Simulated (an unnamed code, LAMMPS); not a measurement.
# A ladder of settings on glassy nearly rigid 75SiO2-25ZnO (mol %) at 1800 K (143 atoms)

One fixed geometry of glassy nearly rigid 75SiO2-25ZnO (mol %) at 1800 K (143 atoms) is solved on a ladder of settings. A setting counts as converged where the r.m.s. difference of forces stays under 1 % of the r.m.s. force.

Calculated with the unnamed code; Kohn-Sham DFT, PBE, PAW (set soft_2), plane waves.

### 1. The starting structure

The cell holds 143 atoms: 39 Si, 13 Zn and 91 O. Its edges and angles: a = 12.772 Å, b = 12.772 Å, c = 12.772 Å, α = 90.0°, β = 90.0°, γ = 90.0°. 143 atoms (39 Si, 13 Zn, 91 O) placed at random at 2.71 g/cm³, melted at 4000 K for 10 ps at fixed volume with the Morse and Coulomb pair potential with partial charges (Pedone, Malavasi, Menziani, Cormack and Segre, J. Phys. Chem. B 110, 11780 (2006)). Snapshot at the end of a hold of 10 ps at 1800 K and fixed volume.

Before any run, some limits are plain. The network of bonds at the start is that of the classical potential that made the cell, and needn't be the one that DFT or experiment would give. Only the Γ point is sampled in the main run, in a cell whose shortest periodic width is 13 Å.

### 2. The classical run that made the cell

A classical potential supplies the starting structure, since it reaches far longer times than DFT.

This step: classical MD, Morse and Coulomb pair potential with partial charges (Pedone, Malavasi, Menziani, Cormack and Segre, J. Phys. Chem. B 110, 11780 (2006)) (LAMMPS 22 Jul 2025 - Update 4).

Contents of in.lmp:

```
# melt-quench of Si39Zn13O91
units metal
atom_style charge
boundary p p p
region box block 0 12.7717 0 12.7717 0 12.7717
create_box 3 box
mass 1 28.0850   # Si
mass 2 65.3800   # Zn
mass 3 15.9990   # O
create_atoms 1 random 39 231455 NULL overlap 1.5 maxtry 2000
create_atoms 2 random 13 231462 NULL overlap 1.5 maxtry 2000
create_atoms 3 random 91 231469 NULL overlap 1.5 maxtry 2000
pair_style hybrid/overlay pedone 5.5 coul/long 8.0
pair_coeff * * coul/long
pair_coeff 1 3 pedone 0.340554 2.006700 2.100000 1   # Si-O
pair_coeff 2 3 pedone 0.001221 3.150679 2.851850 1   # Zn-O
pair_coeff 3 3 pedone 0.042395 1.379316 3.618701 22   # O-O
set type 1 charge 2.4
set type 2 charge 1.2
set type 3 charge -1.2
kspace_style pppm 1.0e-4
neigh_modify delay 0 every 1 check yes
thermo_style custom step time temp pe press density
thermo_modify norm yes
timestep 0.002
thermo 100
min_style cg
minimize 1e-4 1e-4 200 2000
reset_timestep 0
velocity all create 4000 231456 mom yes dist gaussian
fix lim all nve/limit 0.05
fix lan all langevin 4000 4000 0.2 231457 zero yes
thermo 500
run 1000 post no
# [... 10 lines left out ...]
compute msd all msd com yes
thermo 1250
fix md all nvt temp 1800 1800 0.2
run 5000 post no
print "== T1800: mean square displacement over the hold $(c_msd[4]:%.2f) A^2"
unfix md
uncompute msd
write_dump all custom T1800.dump id type xs ys zs modify sort id
```

Run with:

```sh
$ lmp -in in.lmp -log none -nocite
```

Numbers of over 12 decimals in the logs are rounded to 6 here.

The log of the run:

```text
LAMMPS (22 Jul 2025 - Update 4)
Created orthogonal box = (0 0 0) to (12.7717 12.7717 12.7717)
Created 39 atoms
Created 13 atoms
Created 91 atoms
PPPM initialization ...
  G vector (1/distance) = 0.38830016
  grid = 15 15 15
  estimated relative force accuracy = 4.4178845e-05
   Step          Time           Temp          PotEng         Press         Density
         0   0              0             -0.40274281     521292.57      2.7110062
        90   0.18           0             -15.797441     -27203.233      2.7110062
Minimization stats:
  Stopping criterion = energy tolerance
[... 18 lines left out ...]
   Step          Time           Temp          PotEng         Press         Density
[... 5 lines left out ...]
   Step          Time           Temp          PotEng         Press         Density
[... 2 lines left out ...]
     12500   25             1880.7254     -15.721541     -4969.0453      2.7110062
     13750   27.5           1840.1293     -15.707101     -11897.667      2.7110062
     15000   30             1644.1177     -15.692968     -11179.27       2.7110062
     16000   32             1987.7809     -15.696563     -92.803212      2.7110062
== T1800: mean square displacement over the hold 0.92 A^2
```

### 3. Plane-wave single point

The first run fixes the reference, at a cutoff of 420 eV.

Contents of input.yaml:

```yaml
crystal:
  lattice:
    - [12.7717, 0.0, 0.0]
    - [0.0, 12.7717, 0.0]
    - [0.0, 0.0, 12.7717]
  atoms:
    - { symbol: Si, position: [0.2731, 0.99105, 0.86372] }
    - { symbol: Si, position: [0.86308, 0.31473, 0.05079] }
    - { symbol: Si, position: [0.38924, 0.07841, 0.08113] }
    - { symbol: Si, position: [0.53052, 0.41814, 0.02064] }
    - { symbol: Si, position: [0.79096, 0.07328, 0.98851] }
    - { symbol: Si, position: [0.1296, 0.75325, 0.29716] }
    - { symbol: Si, position: [0.33588, 0.24506, 0.24016] }
    - { symbol: Si, position: [0.0467, 0.55778, 0.16584] }
    - { symbol: Si, position: [0.60962, 0.113, 0.45576] }
    - { symbol: Si, position: [0.5416, 0.24449, 0.75952] }
    - { symbol: Si, position: [0.98825, 0.11139, 0.27476] }
    - { symbol: Si, position: [0.60262, 0.33269, 0.53833] }
    - { symbol: Si, position: [0.55482, 0.79992, 0.41977] }
    - { symbol: Si, position: [0.08566, 0.53134, 0.70678] }
    - { symbol: Si, position: [0.0006, 0.12508, 0.52987] }
    - { symbol: Si, position: [0.06943, 0.37475, 0.5064] }
    - { symbol: Si, position: [0.74936, 0.38915, 0.83776] }
    - { symbol: Si, position: [0.62525, 0.83788, 0.18801] }
    - { symbol: Si, position: [0.8112, 0.38778, 0.44745] }
    - { symbol: Si, position: [0.18298, 0.21533, 0.84859] }
    - { symbol: Si, position: [0.95397, 0.74276, 0.68722] }
    - { symbol: Si, position: [0.77381, 0.02679, 0.28738] }
    - { symbol: Si, position: [0.37383, 0.11485, 0.44655] }
    - { symbol: Si, position: [0.74, 0.30114, 0.25505] }
    - { symbol: Si, position: [0.05576, 0.84549, 0.88241] }
    - { symbol: Si, position: [0.88583, 0.82584, 0.29747] }
    - { symbol: Si, position: [0.35972, 0.37781, 0.85244] }
    - { symbol: Si, position: [0.7559, 0.60419, 0.70539] }
    - { symbol: Si, position: [0.11028, 0.34889, 0.27165] }
    - { symbol: Si, position: [0.31767, 0.59802, 0.73045] }
    - { symbol: Si, position: [0.49271, 0.42013, 0.23654] }
    - { symbol: Si, position: [0.4987, 0.98858, 0.78442] }
    [... 105 atom lines left out ...]
    - { symbol: O, position: [0.32638, 0.05151, 0.97014] }
    - { symbol: O, position: [0.0703, 0.27617, 0.79068] }
    - { symbol: O, position: [0.60055, 0.83467, 0.30495] }
    - { symbol: O, position: [0.55262, 0.92942, 0.67928] }
    - { symbol: O, position: [0.3518, 0.58426, 0.61487] }
    - { symbol: O, position: [0.63478, 0.0439, 0.55297] }
kpoints:
  mp_grid: { grid: [1, 1, 1] }
hamiltonian:
  xc: pbe
scf:
  occupations: { method: fermi_dirac, width: 0.155 }
output:
  forces: true
  stress: true
  populations: true
  dos:
    method: { smearing: { sigma: 0.15 } }
    de: 0.1
    projected: { site_lists: { O: [O], Si: [Si], Zn: [Zn] } }
  eigenvalues: true
  write_density: true
  write_potential: true
  volumetric_format: npy
```

Run with:

```sh
$ dft run input.yaml --threads 8 --pin off --max-ram 15872MiB --backend cpu --events-out ev --progress --plain --runs-dir out
```

The log of the run:

```text
band count auto-derived: 585 (N_el = 858.0; filled up to band 429; 572 by the electrons, moments and atoms)
Engine: dft, aarch64-unknown-linux-gnu
Pseudopotentials: kind: paw
Pseudopotential: Si, paw, valence charge 4, recommended cutoff 420 eV (normal), Si.paw
Pseudopotential: Zn, paw, valence charge 12, recommended cutoff 420 eV (normal), Zn.paw
Pseudopotential: O, paw, valence charge 6, recommended cutoff 420 eV (normal), O.paw
Functional definition: PBE
  parameter kappa = 0.804
  parameter beta = 0.066725
  exchange = pbe_x(kappa = kappa, mu = beta*pi^2/3)
  correlation = pbe_c(beta = beta)
Crystal: 143 atoms, lattice volume = 2083.273 Å³
Basis set: ecut = 420 eV, 40651 PW (Γ), exchange–correlation on 180×180×180 points (8 copies of the dense FFT grid, shifted against one another)
Bands: 585, of which v1, the nominal top of the filled ones, is band 429 counted from 1 (428 counted from 0)
Symmetry: 1 space group operations
Space group: P1 (ITA 1), of the structure as read, at distance tolerance 1.3e-4 Å
k-points: 1
Non-local potential: Si, projectors of the file, l = 0: 2, l = 1: 2, l = 2: 2
Non-local potential: Zn, projectors of the file, l = 0: 2, l = 1: 2, l = 2: 3, l = 3: 1
Non-local potential: O, projectors of the file, l = 0: 2, l = 1: 2, l = 2: 1
PAW form: soft (Blöchl's): semilocal exchange-correlation on the pseudo side does not see the compensation charge
PAW one-centre angular grid: Si, 110 points (default); XC on 64 Gauss nodes
PAW one-centre angular grid: Zn, 590 points (default); XC on 64 Gauss nodes
PAW one-centre angular grid: O, 110 points (default); XC on 64 Gauss nodes
Initial density: superposition of atomic densities (neutral atoms: chi_scale 0, normalization atom), corrected by the library's trained network
Initial wavefunctions: pseudopotential atomic-orbital guess
Functional: x = pbe(κ = 0.804, μ = 0.219515), c = pbe(β = 0.066725)
SCF iter   1: F=—  HF=-119656.807522 eV  |F-HF|=—  |Δ(HF+E_count)|=         —  Δρ=3.34e-3  dr2=4.78e-1  ethr=1.77e-3  ⟨swp⟩=6.0  Hψ=2517  notcnv=0  defer=101
preconditioner: auto → Resta (q_TF=auto, 2.353 Å⁻¹)  ε∞=3.5  [insulator: Δε(μ)=1.546 eV  Ē_g=14.926 eV  σ=0.155 eV  W_gap=0.99  n_scr=460 (ndim 8)  ℏωp=23.8 eV  f_vac=0.198  D(μ)=0.22/eV (n_scr^D=0)  ε∞_Penn≈3.5]
SCF iter   2: F=—  HF=-119656.738472 eV  |F-HF|=—  |Δ(HF+E_count)|=   6.90e-2  Δρ=1.83e-3  dr2=1.25e-1  ethr=5.57e-5  ⟨swp⟩=2.0  Hψ=819  notcnv=0  defer=101
SCF iter   3: F=—  HF=-119656.716427 eV  |F-HF|=—  |Δ(HF+E_count)|=   2.20e-2  Δρ=9.54e-4  dr2=3.80e-2  ethr=1.45e-5  ⟨swp⟩=2.0  Hψ=807  notcnv=0  defer=101
SCF iter   4: F=—  HF=-119656.707784 eV  |F-HF|=—  |Δ(HF+E_count)|=   8.64e-3  Δρ=3.69e-4  dr2=3.53e-3  ethr=4.43e-6  ⟨swp⟩=2.0  Hψ=811  notcnv=0  defer=101
SCF iter   5: F=—  HF=-119656.707629 eV  |F-HF|=—  |Δ(HF+E_count)|=   1.55e-4  Δρ=2.41e-4  dr2=1.12e-3  ethr=4.11e-7  ⟨swp⟩=2.0  Hψ=811  notcnv=0  defer=101
SCF iter   6: F=—  HF=-119656.707526 eV  |F-HF|=—  |Δ(HF+E_count)|=   1.03e-4  Δρ=6.40e-5  dr2=9.19e-5  ethr=1.31e-7  ⟨swp⟩=2.0  Hψ=811  notcnv=0  defer=101
SCF iter   7: F=—  HF=-119656.707893 eV  |F-HF|=—  |Δ(HF+E_count)|=   3.67e-4  Δρ=3.42e-5  dr2=2.44e-5  ethr=1.07e-8  ⟨swp⟩=2.0  Hψ=1087  notcnv=0  defer=103
SCF iter   8: F=—  HF=-119656.707901 eV  |F-HF|=—  |Δ(HF+E_count)|=   7.59e-6  Δρ=1.40e-5  dr2=4.59e-6  ethr=2.84e-9  ⟨swp⟩=2.0  Hψ=846  notcnv=0  defer=103
SCF iter   9: F=—  HF=-119656.707903 eV  |F-HF|=—  |Δ(HF+E_count)|=   2.05e-6  Δρ=6.95e-6  dr2=8.57e-7  ethr=5.35e-10  ⟨swp⟩=2.0  Hψ=837  notcnv=0  defer=103
SCF iter  10: F=—  HF=-119656.707903 eV  |F-HF|=—  |Δ(HF+E_count)|=   1.06e-7  Δρ=2.78e-6  dr2=1.64e-7  ethr=9.99e-11  ⟨swp⟩=2.0  Hψ=887  notcnv=0  defer=103
SCF iter  11: F=-119656.707903 eV  HF=-119656.707903 eV  |F-HF|=4.03e-9  |Δ(HF+E_count)|=   7.23e-8  Δρ=1.24e-6  dr2=3.32e-8  ethr=1.17e-11  ⟨swp⟩=20.0  Hψ=5053  notcnv=0
SCF 1 converged in 11 iterations: F = -119656.707903 eV  dr2 = 3.32e-8
  greatest PAW one-centre occupation: 0.991 electrons in one spin orbital (limit 2), on the Zn atom at site 41 (counted from 0), in its partial waves of l = 2
SCF converged after 11 iterations
Free energy (F): -119656.707903 eV
Harris-Foulkes:  -119656.707903 eV  (|F-HF|=4.03e-9)
Internal energy: -119656.649548 eV  (E = F + TS)
E sigma→0 (E₀):  -119656.678726 eV
Entropy (-TS):   -0.058355 eV (-0.408 meV/atom)
Fermi energy:    4.287055 eV
--- Per-component energies (eV) ---
  E_band       = -3712.805799
  E_kinetic    = 19610.408793
  E_local      = -81362.779048  (includes V_loc(G=0)·N_el)
  E_nonlocal   = 13382.342493
  E_hartree    = 32230.199118
  E_xc         = -10664.433653
  E_vxc        = -11087.043445  (∫ρ·V_xc dr)
  E_paw        = -58295.029187  (= ΣΔE_a)
  E_vpaw       = -8716.361560  (= ΣTr[D̂ρ^β])
  E_aug_tail   = 0.226276  (compensation charges beyond the density's cutoff)
  E_ewald      = -34557.584340
  E_smearing   = -0.058355  (= −TS)
  E_closure    = 0.000000  (closes the sum)
  Σ components = -119656.707903   (vs F -119656.707903, Δ=0.00e0)
--- Forces (eV/Å), atoms counted from 1 ---
  atom   1  Si    -0.93501446     1.62363878     2.79462997
  atom   2  Si     1.36277091     0.23361160    -9.12376582
  atom   3  Si    -8.16293800    -4.60808776     1.22444415
  atom   4  Si    -1.55830848     1.23918202    -5.17769570
  atom   5  Si     1.23978370     6.41056754    -0.65381433
  atom   6  Si     2.64232205     1.98616524    -3.69443190
  atom   7  Si    -4.97193247     1.62440145     5.68183123
  atom   8  Si     2.89297816    -0.99978922     0.24510720
  atom   9  Si    -1.13335152     0.89301677    -0.19442877
  atom  10  Si     4.29309695     0.46694173    -0.14826455
  atom  11  Si     3.72488668     0.83324536    -2.71406748
  atom  12  Si     6.22525854    -0.64000643     2.33781937
  atom  13  Si    -3.09502357     1.47538583    -2.64677178
  atom  14  Si     0.13330708    -2.50223199    -4.48001531
[...]
atom 142  O      1.39830869    -0.69827326    -3.64293477
  atom 143  O      1.54926490     0.04004799     1.63663978
  max |Σ_I F_I| component: 9.65e-5 eV/Å
--- Stress (GPa, compression-positive) ---
        1.211448      -2.012615      -0.609725
       -2.012616       2.207703       2.132574
       -0.609725       2.132573       5.633499
  P = ⅓ Tr σ = 3.0175 GPa (30.175 kbar)
--- Band table (eV) ---
  k-point 0: bands = ["-18.4885", "-18.2829", "-18.2260", "-18.1018", [... 569 levels ...], "13.0129", "13.0512", "13.0823", "13.0946", "13.1364", "13.1668", "13.1875", "13.2481", "13.2801", "13.2883", "13.3282", "13.3667"]
--- Löwdin populations: 143 sites ---
  site symbol       q [e]
     0     Si      2.2418
     1     Si      2.2860
     2     Si      2.2450
[...]
142      O      6.8035
  spilling = 0.012164 (of n_electrons = 858.000000)
```

It took 31 s on 8 threads of Arm Neoverse V2, shared host; peak memory 3.3 GiB.

In the SCF lines HF is the Harris–Foulkes energy and dr2 the Hartree energy of the density residual, in eV; the loop may stop once dr2 is under the threshold and the program's other checks hold. Hψ counts applications of the Hamiltonian.

Numbers from this run:

```yaml
free_energy: -119656.7079 eV
free_energy_per_atom: -836.7602 eV/atom
scf_cycles: 11
pressure: 3.018 GPa
r_m_s_force_component: 2.691 eV/Å
longest_force: 11.44 eV/Å
fermi_energy: 4.287 eV
spacing_of_highest_filled_and_lowest_empty_level: 1.353 eV
spilling_of_the_projection: 0.01216
```

The r.m.s. force component of 2.7 eV/Å and the pressure of 3.0 GPa set the scale for the differences below.

### 4. K-mesh 2×2×2

Large cells are often run on few k-points; this run checks whether the reference had enough.

input.yaml, the sections that differ from step 3:

```yaml
kpoints:
  mp_grid: { grid: [2, 2, 2] }
output:
  forces: true
  stress: true
  populations: true
  dos:
    method: { smearing: { sigma: 0.1 } }
    de: 0.1
    projected: { site_lists: { O: [O], Si: [Si], Zn: [Zn] } }
  eigenvalues: true
# crystal, hamiltonian, scf: as in step 3
```

The log of the run:

```text
[...]
Crystal: 143 atoms, lattice volume = 2083.273 Å³
Basis set: ecut = 420 eV, 40651 PW (Γ), exchange–correlation on 180×180×180 points (8 copies of the dense FFT grid, shifted against one another)
Bands: 585, of which v1, the nominal top of the filled ones, is band 429 counted from 1 (428 counted from 0)
Symmetry: 1 space group operations
[...]
k-points: 8
[...]
SCF iter   1: F=—  HF=-119656.872654 eV  |F-HF|=—  |Δ(HF+E_count)|=         —  Δρ=3.33e-3  dr2=4.76e-1  ethr=1.77e-3  ⟨swp⟩=5.8  Hψ=20245  notcnv=0  defer=784
[...]
SCF iter  10: F=—  HF=-119656.770192 eV  |F-HF|=—  |Δ(HF+E_count)|=   1.24e-7  Δρ=2.73e-6  dr2=1.59e-7  ethr=9.79e-11  ⟨swp⟩=2.0  Hψ=7095  notcnv=0  defer=794
SCF iter  11: F=-119656.770192 eV  HF=-119656.770192 eV  |F-HF|=3.43e-9  |Δ(HF+E_count)|=   7.62e-8  Δρ=1.19e-6  dr2=3.07e-8  ethr=1.17e-11  ⟨swp⟩=15.5  Hψ=26972  notcnv=0
SCF 1 converged in 11 iterations: F = -119656.770192 eV  dr2 = 3.07e-8
[...]
SCF converged after 11 iterations
Free energy (F): -119656.770192 eV
[...]
Internal energy: -119656.727657 eV  (E = F + TS)
E sigma→0 (E₀):  -119656.748924 eV
Entropy (-TS):   -0.042535 eV (-0.297 meV/atom)
Fermi energy:    4.351751 eV
[...]
Σ components = -119656.770192   (vs F -119656.770192, Δ=0.00e0)
--- Forces (eV/Å), atoms counted from 1 ---
  atom   1  Si    -0.92916603     1.61746221     2.80014665
  atom   2  Si     1.36271731     0.23574988    -9.12203826
  atom   3  Si    -8.16515369    -4.61184559     1.22411678
  atom   4  Si    -1.55972177     1.23915944    -5.17563874
[...]
atom 143  O      1.55014057     0.03983298     1.63592721
  max |Σ_I F_I| component: 9.54e-5 eV/Å
--- Stress (GPa, compression-positive) ---
        1.215466      -2.010973      -0.608560
       -2.010974       2.212055       2.132005
       -0.608560       2.132004       5.639095
  P = ⅓ Tr σ = 3.0222 GPa (30.222 kbar)
--- Band table (eV; the first three rows and the last of 8) ---
[...]
--- Löwdin populations: 143 sites ---
  site symbol       q [e]
     0     Si      2.2419
     1     Si      2.2862
     2     Si      2.2450
[...]
142      O      6.8034
  spilling = 0.012164 (of n_electrons = 858.000000)
```

Elapsed: 5.1 min, on 8 threads; peak memory 13 GiB.

The program notes that it cut back its work space to fit the memory limit.

Forces differ from the reference by 2.5 meV/Å r.m.s., 0.095 % of their size, well within a tolerance of 1 %; the energy by -0.44 meV/atom and the gap by -0.013 eV. It took 5.1 min and 11 cycles; the reference's time can't be set against it, since the two runs asked for unlike analyses.

### 5. Functional BLYP

BLYP pairs Becke exchange with LYP correlation, a common choice for molecules and liquids; it tends to underbind solids.

This step: Kohn-Sham DFT, BLYP, PAW (set soft_2), plane waves (unnamed code).

input.yaml, the sections that differ from step 4:

```yaml
kpoints:
  mp_grid: { grid: [1, 1, 1] }
hamiltonian:
  xc: blyp
output:
  forces: true
  stress: true
  populations: true
  dos:
    method: { smearing: { sigma: 0.15 } }
    de: 0.1
    projected: { site_lists: { O: [O], Si: [Si], Zn: [Zn] } }
  eigenvalues: true
# crystal, scf: as in step 4
```

The log of the run:

```text
[...]
Crystal: 143 atoms, lattice volume = 2083.273 Å³
Basis set: ecut = 420 eV, 40651 PW (Γ), exchange–correlation on 180×180×180 points (8 copies of the dense FFT grid, shifted against one another)
Bands: 585, of which v1, the nominal top of the filled ones, is band 429 counted from 1 (428 counted from 0)
Symmetry: 1 space group operations
[...]
k-points: 1
[...]
SCF iter   1: F=—  HF=-120109.717352 eV  |F-HF|=—  |Δ(HF+E_count)|=         —  Δρ=1.47e-2  dr2=3.13e0  ethr=1.77e-3  ⟨swp⟩=5.0  Hψ=2407  notcnv=0  defer=103
[...]
SCF iter  11: F=—  HF=-120108.855417 eV  |F-HF|=—  |Δ(HF+E_count)|=   1.35e-7  Δρ=2.27e-6  dr2=1.04e-7  ethr=1.17e-11  ⟨swp⟩=16.0  Hψ=3645  notcnv=0
SCF iter  12: F=-120108.855417 eV  HF=-120108.855417 eV  |F-HF|=7.26e-9  |Δ(HF+E_count)|=   2.35e-8  Δρ=8.12e-7  dr2=1.62e-8  ethr=1.17e-11  ⟨swp⟩=4.0  Hψ=1436  notcnv=0
SCF 1 converged in 12 iterations: F = -120108.855417 eV  dr2 = 1.62e-8
[...]
SCF converged after 12 iterations
Free energy (F): -120108.855417 eV
[...]
Internal energy: -120108.792857 eV  (E = F + TS)
E sigma→0 (E₀):  -120108.824137 eV
Entropy (-TS):   -0.062560 eV (-0.437 meV/atom)
Fermi energy:    4.517270 eV
[...]
Σ components = -120108.855417   (vs F -120108.855417, Δ=0.00e0)
--- Forces (eV/Å), atoms counted from 1 ---
  atom   1  Si    -0.97420110     1.61467311     2.74768291
  atom   2  Si     1.38745127     0.26944552    -9.05859937
  atom   3  Si    -8.08817033    -4.53928627     1.22121892
  atom   4  Si    -1.56864544     1.31347521    -5.15355127
[...]
atom 143  O      1.59167974     0.06589522     1.61298769
  max |Σ_I F_I| component: 1.47e-4 eV/Å
--- Stress (GPa, compression-positive) ---
        2.818029      -1.986694      -0.633847
       -1.986692       3.718558       2.188236
       -0.633846       2.188238       7.220026
  P = ⅓ Tr σ = 4.5855 GPa (45.855 kbar)
--- Band table (eV) ---
[...]
--- Löwdin populations: 143 sites ---
  site symbol       q [e]
     0     Si      2.2208
     1     Si      2.2644
     2     Si      2.2248
[...]
142      O      6.8152
  spilling = 0.011931 (of n_electrons = 858.000000)
```

It took 30 s on 8 threads; peak memory 3.3 GiB; 3.8 min of CPU time.

Forces differ from the reference by 57 meV/Å r.m.s., 2.1 % of their size; the pressure by +1.6 GPa and the gap by -0.025 eV.

(Part 1 of 3 ends here.)

[Logs are printed without paths, hosts, clocks, repeated set-up lines and the standing remarks that a program may print on its own settings, such as how far it seeks lower states.]

[Hosts, paths, dates, database ids (printed as entryN), source tags and the programs' standing remarks are cut or masked in the printed files.]
